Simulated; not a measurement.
## What other settings do to the phonons of Al (Fm-3m, 1 atom in the cell)

Which inputs matter for the phonons of Al (Fm-3m, 1 atom in the cell), and which break the run?

Program: an electronic-structure code. Level of theory: DFT LDA, scalar-relativistic, plane waves, norm-conserving pseudopotentials. Results are calculated unless marked as measured.

Most raw output is cut from this account.

### 1. The structure

The structure is cubic, space group Fm-3m (No. 225). Conventional cell: a = 3.978 Å, b = 3.978 Å, c = 3.978 Å, α = 90.00°, β = 90.00°, γ = 90.00°. Nearest to Al lie 12 Al at 2.81 Å.

### 2. Phonons on a q mesh

The cell comes from relaxations at this level that are not shown. Stability and thermal properties need the whole zone. Linear response on a 4×4×4 q mesh gives force constants as far as a supercell of that size would.

input.yaml reads:

```yaml
crystal:
  lattice:
    - [0.0, 1.9888943898, 1.9888943898]
    - [1.9888943898, 0.0, 1.9888943898]
    - [1.9888943898, 1.9888943898, 0.0]
  atoms:
    - { symbol: Al, position: [0.0, 0.0, 0.0] }
kpoints:
  mp_grid: { grid: [20, 20, 20] }
hamiltonian:
  xc: lda
  pseudopotentials: { kind: nc }
scf:
  occupations: { method: methfessel_paxton, width: 0.2 }
output:
  eigenvalues: true
phonons:
  method: dfpt
  qmesh: [4, 4, 4]
  temperatures: { t_max: 1000, t_step: 50 }
  qpath:
    path:
      - [[0.0, 0.0, 0.0], [0.5, 0.0, 0.5], [0.625, 0.25, 0.625]]
      - [[0.375, 0.375, 0.75], [0.0, 0.0, 0.0], [0.5, 0.5, 0.5], [0.5, 0.25, 0.75], [0.5, 0.0, 0.5]]
    npoints: 10
```

Started as:

```bash
$ dft run input.yaml --threads 4 --pin off --max-ram 10240MiB --backend cpu --events-out ev --progress --plain --runs-dir out
```

Elapsed: 41 s, on 4 threads of Arm Neoverse V2, shared host; peak memory 3.4 GiB.

This step gave:

```
volume per atom                                         : 15.73 Å³
gap on the k-mesh                                       : 0 eV
sum-rule residual before enforcement                    : 2.35e-5 eV/Å²
lowest frequency on the path                            : 0 cm⁻¹
highest frequency on the path or at a solved wavevector : 331.8 cm⁻¹
mean frequency                                          : 214.3 cm⁻¹
Debye temperature (second moment)                       : 415 K
logarithmic mean frequency                              : 203.9 cm⁻¹
lowest mode on the q mesh (acoustic modes at Γ apart)   : 114.4 cm⁻¹
zero-point energy per atom                              : 39.84 meV
heat capacity at 300 K                                  : 22.72 J/(mol atoms K)
vibrational entropy at 300 K                            : 26.66 J/(mol atoms K)
```

Frequencies (cm⁻¹) solved at each irreducible wavevector; negative means imaginary. Frequencies by wavevector, by row:

```csv
q in reciprocal lattice units,star,mode 1,mode 2,mode 3
0 0 0,1,0,0,0
0 0 0.25,8,114.4,114.4,235.7
0 0 -0.5,4,142.9,142.9,331.8
0 0.25 0.25,6,141.8,141.8,243.7
0 0.25 -0.5,24,177.2,224.7,298.5
0 0.25 -0.25,12,159.8,221.4,282.9
0 -0.5 -0.5,3,199.1,199.1,330.5
0.25 -0.5 -0.25,6,223.4,274,274
```

Symmetry leaves 8 wavevectors to solve. The lowest mode among them, the acoustic zeros apart, lies at q = (0, 0, 0.25) and is real, 114 cm⁻¹.

### 3. Test: fixed occupations

The change under test: fixed occupations. Fixed occupations suit insulators. Against the base run the input also has a 2×2×2 q mesh and a cap on SCF iterations.

Edit input.yaml of step 2 so:

```diff
@@ -13,3 +13,4 @@
 scf:
-  occupations: { method: methfessel_paxton, width: 0.2 }
+  occupations: { method: fixed }
+  max_iter: 70
 output:
@@ -18,3 +19,3 @@
   method: dfpt
-  qmesh: [4, 4, 4]
+  qmesh: [2, 2, 2]
   temperatures: { t_max: 1000, t_step: 50 }
```

Wall time 0.03 s (4 threads); peak memory 0.069 GiB.

The program refused the input before any cycle.

The program's message: “Error: inconsistent input (scf.occupations.method, magnetization): a σ = 0 step fill (method: fixed, or a smearing width below the step floor) cannot realise an odd electron count (3) without a locked …”

The fault put into the input: fixed occupations on a metal.

### 4. Test: response accuracy high

The change under test: response accuracy high. The key sets when the response loops end. Against the base run the input also has a 2×2×2 q mesh.

Edit input.yaml of step 3 so:

```diff
@@ -13,4 +13,3 @@
 scf:
-  occupations: { method: fixed }
-  max_iter: 70
+  occupations: { method: methfessel_paxton, width: 0.2 }
 output:
@@ -26 +25,2 @@
     npoints: 10
+  response_accuracy: high
```

Run time: 8.2 s. Hardware: 4 threads; peak memory 1.2 GiB; 30 s of CPU time.

This step gave:

* sum-rule residual before enforcement: 2.29e-5 eV/Å²
* mean frequency: 210.1 cm⁻¹
* lowest mode on the q mesh (acoustic modes at Γ apart): 142.9 cm⁻¹

Frequencies (cm⁻¹) solved at each irreducible wavevector; negative means imaginary. Frequencies by wavevector, by row:

```csv
q in reciprocal lattice units,star,mode 1,mode 2,mode 3
0 0 0,1,0,0,0
0 0 -0.5,4,142.9,142.9,331.8
0 -0.5 -0.5,3,199.1,199.1,330.5
```

With response accuracy high the modes at the wavevectors that both meshes hold move by less than 0.1 cm⁻¹.

### 5. Test: Fermi-Dirac smearing 0.025 eV

The change under test: Fermi-Dirac smearing 0.025 eV. Smearing changes how the states near the Fermi level or the gap screen a displacement. Against the base run the input also has a 2×2×2 q mesh.

Edit input.yaml of step 4 so:

```diff
@@ -13,3 +13,3 @@
 scf:
-  occupations: { method: methfessel_paxton, width: 0.2 }
+  occupations: { method: fermi_dirac, width: 0.025 }
 output:
@@ -25,2 +25 @@
     npoints: 10
-  response_accuracy: high
```

The job ended after 7.6 s (4 threads; peak memory 1.2 GiB).

This step gave:

```yaml
sum_rule_residual_before_enforcement: 2.61e-4 eV/Å²
highest_frequency_on_the_path_or_at_a_solved_wavevector: 332.7 cm⁻¹
mean_frequency: 209.5 cm⁻¹
lowest_mode_on_the_q_mesh_acoustic_modes_at_gamma_apart: 142.6 cm⁻¹
```

Frequencies (cm⁻¹) solved at each irreducible wavevector; negative means imaginary. Frequencies by wavevector, by row:

```csv
q in reciprocal lattice units,star,mode 1,mode 2,mode 3
0 0 0,1,0,0,0
0 0 -0.5,4,142.6,142.6,332.7
0 -0.5 -0.5,3,195.5,195.5,332.2
```

With Fermi-Dirac smearing 0.025 eV the modes at the wavevectors that both meshes hold move by up to 3.6 cm⁻¹.

### 6. Test: Gaussian smearing 0.3 eV

The change under test: Gaussian smearing 0.3 eV. Smearing changes how the states near the Fermi level or the gap screen a displacement. Against the base run the input also has a 2×2×2 q mesh.

Edit input.yaml of step 5 so:

```diff
@@ -13,3 +13,3 @@
 scf:
-  occupations: { method: fermi_dirac, width: 0.025 }
+  occupations: { method: gaussian, width: 0.3 }
 output:
```

It took 7.8 s on 4 threads; peak memory 1.2 GiB.

Numbers from this step:

* sum-rule residual before enforcement: 5.29e-6 eV/Å²
* highest frequency on the path or at a solved wavevector: 330.6 cm⁻¹
* mean frequency: 209.8 cm⁻¹
* lowest mode on the q mesh (acoustic modes at Γ apart): 143.7 cm⁻¹

Frequencies (cm⁻¹) solved at each irreducible wavevector; negative means imaginary. Frequencies by wavevector, by row:

```csv
q in reciprocal lattice units,star,mode 1,mode 2,mode 3
0 0 0,1,0,0,0
0 0 -0.5,4,143.7,143.7,330.6
0 -0.5 -0.5,3,199.7,199.7,327.6
```

With Gaussian smearing 0.3 eV the modes at the wavevectors that both meshes hold move by up to 2.9 cm⁻¹.

### 7. What came out

| Quantity | Value |
| --- | --- |
| highest frequency, base (4×4×4) | 332 cm⁻¹ |
| highest frequency, response accuracy high (2×2×2) | 332 cm⁻¹ |
| highest frequency, Fermi-Dirac smearing 0.025 eV (2×2×2) | 333 cm⁻¹ |
| highest frequency, Gaussian smearing 0.3 eV (2×2×2) | 331 cm⁻¹ |

In words: Of the tests that ran, the largest move (3.6 cm⁻¹) comes with Fermi-Dirac smearing 0.025 eV. With fixed occupations the run was refused at the start: fixed occupations on a metal. With response accuracy high the modes at the wavevectors that both meshes hold move by less than 0.1 cm⁻¹. With Fermi-Dirac smearing 0.025 eV the modes at the wavevectors that both meshes hold move by up to 3.6 cm⁻¹. With Gaussian smearing 0.3 eV the modes at the wavevectors that both meshes hold move by up to 2.9 cm⁻¹. With no gap, or one that is small against the smearing, the frequencies hang on the k mesh and the smearing, most of all near Kohn anomalies. A phonon run warned that its eigensolver left some bands unconverged in a pass. These are harmonic frequencies at zero temperature: anharmonic shifts, linewidths and thermal expansion are left out.

[Logs are printed without paths, hosts, clocks, repeated set-up lines and the standing remarks that a program may print on its own settings, such as how far it seeks lower states.]

[Hosts, paths, dates, database ids (printed as entryN), source tags and the programs' standing remarks are cut or masked in the printed files.]
